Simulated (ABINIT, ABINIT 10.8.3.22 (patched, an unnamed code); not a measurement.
**A GW run on Ca2Pb (Fm-3m) in ABINIT, with inputs changed**

What do changed inputs do to GW on Ca2Pb (Fm-3m)?

Calculated with ABINIT 10.8.3.22 (patched build); LDA and many-body steps on it, plane waves.

This is a report of a sequence of runs, with most program output left out.

### 1. Starting point

It takes space group Fm-3m (No. 225, cubic). Conventional cell: a = 7.603 Å, b = 7.603 Å, c = 7.603 Å, α = 90.00°, β = 90.00°, γ = 90.00°. Ca has 4 Pb at 3.29 Å nearest. Nearest to Pb lie 8 Ca at 3.29 Å. Farther neighbours are not listed.

The cell and positions are those that the Materials Project relaxed with its own functionals (PBE, PBE+U or r2SCAN), kept fixed. Spin-orbit coupling is left out unless a step names it.

### 2. Screening, 2×2×2 mesh, 89 bands, screening to 114.3 eV

This step: ABINIT 10.8.3.22 (patched build); RPA screening on LDA, plane waves, norm-conserving pseudopotentials.

The RPA dielectric matrix is built and inverted for each q.

run.abi reads:

```
acell 3*1.0 Angstrom
rprim 
  0.000000000000 3.801573480000 3.801573480000
  3.801573480000 0.000000000000 3.801573480000
  3.801573480000 3.801573480000 0.000000000000
ntypat 2
znucl 20 82
natom 3
typat 1 1 2
xred 
  0.750000000000 0.750000000000 0.750000000000
  0.250000000000 0.250000000000 0.250000000000
  0.000000000000 0.000000000000 0.000000000000
pp_dirpath "pseudos"
pseudos "Ca.upf, Pb.upf"
ecut 30
ngkpt 2 2 2
nshiftk 1
shiftk 0 0 0
kptopt 1
chksymbreak 0
istwfk *1
occopt 1
irdwfk 1
optdriver 3
nband 89
ecuteps 4.2
inclvkb 2
awtr 1
symchi 1
indata_prefix "in"
outdata_prefix "out"
tmpdata_prefix "tmp"
```

Run with:

```bash
$ abinit run.abi > log
```

Wall time 22 s (1 MPI rank of Arm Neoverse V1, shared host); peak memory 0.31 GiB.

Numbers from this step:

- ε∞ with local fields, on this mesh, along the program's q direction: 56.90
- the same without local fields: 74.34
- plasma frequency: 20.66 eV
- plane waves in the screening matrix: 307

Local fields lower ε∞ by 23 %. On a Γ-centred mesh this coarse the value itself is usually too large, while a short band sum pulls it down.

### 3. Base

The self-energy is evaluated for the states that the input lists, and the levels follow from it, in one-shot runs by the linearised quasiparticle equation.

This step: G0W0 on LDA, plane waves, norm-conserving pseudopotentials.

Changes to run.abi since step 2:

```diff
@@ -24,8 +24,19 @@
 irdwfk 1
-optdriver 3
+optdriver 4
 nband 89
+gwcalctyp 0
+ecutsigx 30
+symsigma 1
+nkptgw 3
+kptgw 
+  0.5000000000 0.0000000000 0.0000000000
+  0.5000000000 0.5000000000 0.0000000000
+  0.0000000000 0.0000000000 0.0000000000
+bdgw 
+  16 20
+  16 19
+  15 20
 ecuteps 4.2
-inclvkb 2
-awtr 1
-symchi 1
+irdscr 1
+ppmodel 1
 indata_prefix "in"
```

Run with:

```bash
$ abinit run.abi > log
```

It took 27 s on 1 MPI rank; peak memory 0.34 GiB.

This step gave:

| Item | Value |
| --- | --- |
| G0W0 gap on the points computed | 1.21 eV |
| starting gap on the mesh | 0.6721 eV |
| k of the valence top | 0.5, 0, 0 |
| k of the conduction bottom | 0.5, 0.5, 0 |
| Z at the valence top | 0.78 |
| Z at the conduction bottom | 0.786 |
| least direct G0W0 gap on the computed points | 1.473 eV |

The gap on the mesh goes from 0.67 eV to 1.21 eV, a correction of +0.54 eV.

### 4. Scissors in G

Changes to run.abi since step 3:

```diff
@@ -41,2 +41,3 @@
 ppmodel 1
+mbpt_sciss 0.5 eV
 indata_prefix "in"
```

Run with:

```bash
$ abinit run.abi > log
```

It took 27 s on 1 MPI rank; peak memory 0.34 GiB.

This step gave:

```yaml
g0w0_gap_on_the_points_computed: 1.27 eV
starting_gap_on_the_mesh: 0.6721 eV
k_of_the_valence_top: 0.5, 0, 0
k_of_the_conduction_bottom: 0.5, 0.5, 0
z_at_the_valence_top: 0.782
z_at_the_conduction_bottom: 0.787
least_direct_g0w0_gap_on_the_computed_points: 1.526 eV
```

### 5. Point off the mesh

Changes to run.abi since step 4:

```diff
@@ -29,11 +29,7 @@
 symsigma 1
-nkptgw 3
+nkptgw 1
 kptgw 
-  0.5000000000 0.0000000000 0.0000000000
-  0.5000000000 0.5000000000 0.0000000000
-  0.0000000000 0.0000000000 0.0000000000
+  0.137 0.291 0
 bdgw 
-  16 20
-  16 19
-  15 20
+  17 18
 ecuteps 4.2
@@ -41,3 +37,2 @@
 ppmodel 1
-mbpt_sciss 0.5 eV
 indata_prefix "in"
```

Run with:

```bash
$ abinit run.abi > log
```

It took 1.8 s on 1 MPI rank; peak memory 0.05 GiB.

The run stopped with an error after 1.8 s.

The program's words: k-point [ 1.3700E-01,  2.9100E-01,  0.0000E+00]  not in the list of k points treated in the preparatory SCF run. Change kptgw, or shiftk of previous run.

The fault put into this input: point off the mesh.

### 6. Side by side

Times are wall times on 1 MPI rank of Arm Neoverse V1, shared host, good to a factor of about two. A run's time includes the screening step that it read.

```csv
run,mesh,bands,screening cutoff (eV),DFT gap (eV),gap on the mesh (eV),direct (eV),ε∞ used,time
base,2×2×2,89,114.3,0.672,1.210,1.473,56.90,48 s
scissors in G,2×2×2,89,114.3,0.672,1.270,1.526,56.90,49 s
```

### 7. Results

| Property | Result |
| --- | --- |
| base | 1.210 eV |
| scissors in G | 1.270 eV |
| known limits | not at the basis limit; exchange with frozen shells missing; mesh may overstate the screening; no spin-orbit coupling; coarse k mesh |

Scissors in G: +0.060 eV against base (keys changed: mbpt_sciss). Bands and cutoff are finite, so the gap is not at the basis limit. The miss can reach some tenths of an eV and take either sign; the mesh is an error of its own. The 2×2×2 mesh is coarse for this cell, which bears on the long-range parts of exchange and screening. Where an edge is built on 6p states of lead, bismuth or thallium, scalar-relativistic gaps usually stand too wide, by a few tenths to over one eV. The norm-conserving file of at least one element keeps a d shell over frozen s and p shells of the same row. Exchange with those shells is missing from the self-energy, an error of 0.3 to 0.9 eV in cases checked, whose sign depends on which edge lies on those atoms. For the LDA start: The RPA ε∞ on this mesh reaches over 25; with a narrow direct gap a coarse mesh can overstate it, and the correction is then too small. The many-body steps are scalar-relativistic: spin-orbit coupling is not in them.

[Paths, hosts, dates, memory and timing lines, banners, echoed tables and standing remarks are left out of the program output.]

[Logs are printed without paths, hosts, clocks, repeated set-up lines and the standing remarks that a program may print on its own settings, such as how far it seeks lower states.]

[Runs of the session that timed out or met a known fault of the program may be left out.]

[Hosts, paths, dates, database ids (printed as entryN), source tags and the programs' standing remarks are cut or masked in the printed files.]

[G0W0 gaps are taken among the corrected bands and points alone; a level outside them can change the order at an edge.]

[Where the unnamed code stands beside ABINIT at settings called matched, ABINIT's density can come from a denser mesh and the files from another edition; pairs whose starting gaps differed by over 0.03 eV were left out, so agreement reads better than it is.]
